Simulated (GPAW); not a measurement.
Two runs on SnO (Romarchite).

```
Sn O
1.0
     3.79860    0.00000    0.00000
     0.00000    3.79860    0.00000
     0.00000    0.00000    4.84080
Sn O
2 2
Direct
  0.50000 0.00000 0.23690
  0.00000 0.50000 0.76310
  0.00000 0.00000 0.00000
  0.50000 0.50000 0.00000
```

The cell and positions come from the Crystallography Open Database and are kept as given unless a step says otherwise.

The first (GPAW, G0W0 on LDA, PAW, 4×4×4 mesh, 221 bands, screening to 125 eV, Godby-Needs plasmon pole) moved the gap on the mesh from 0.15 eV to 0.23 eV.

What gap does the second give (GPAW, G0W0 with rALDA vertex on LDA, PAW, 4×4×4 mesh, 103 bands, screening to 75 eV, Godby-Needs plasmon pole)?

0.24 eV, that is +0.01 eV from the first. 

These stock PAW sets were not made for GW.

In the G0W0 with rALDA vertex run levels were corrected at 2 k points alone, so a gap called «on the mesh» is the least over those, and an edge elsewhere would be missed.

Wall times in the study that this comes from, which may hold more runs than are used here (GPAW, LDA, SnO, 4 atoms, k-mesh 4×4×4, cutoff 600 eV), all on 4 MPI ranks of Intel Xeon Platinum 8259CL at 2.50GHz (Skylake/Cascade Lake), shared host:

| run | bands | screening cutoff | frequencies | wall time |
| --- | --- | --- | --- | --- |
| states at fixed density | 231 | – | – | 1.8 min |
| GW | 221 | 125 eV | plasmon pole | 35 min |
| GW | 103 | 75 eV | plasmon pole | 8.6 min |

Each time is that of one step. Some steps read the files of earlier runs, which need not all be listed here.

[Paths, hosts, dates, memory and timing lines, banners, echoed tables and standing remarks are left out of the program output.]

[Logs are printed without paths, hosts, clocks, repeated set-up lines and the standing remarks that a program may print on its own settings, such as how far it seeks lower states.]

[Runs of the session that timed out or met a known fault of the program may be left out.]

[Hosts, paths, dates, database ids (printed as entryN), source tags and the programs' standing remarks are cut or masked in the printed files.]
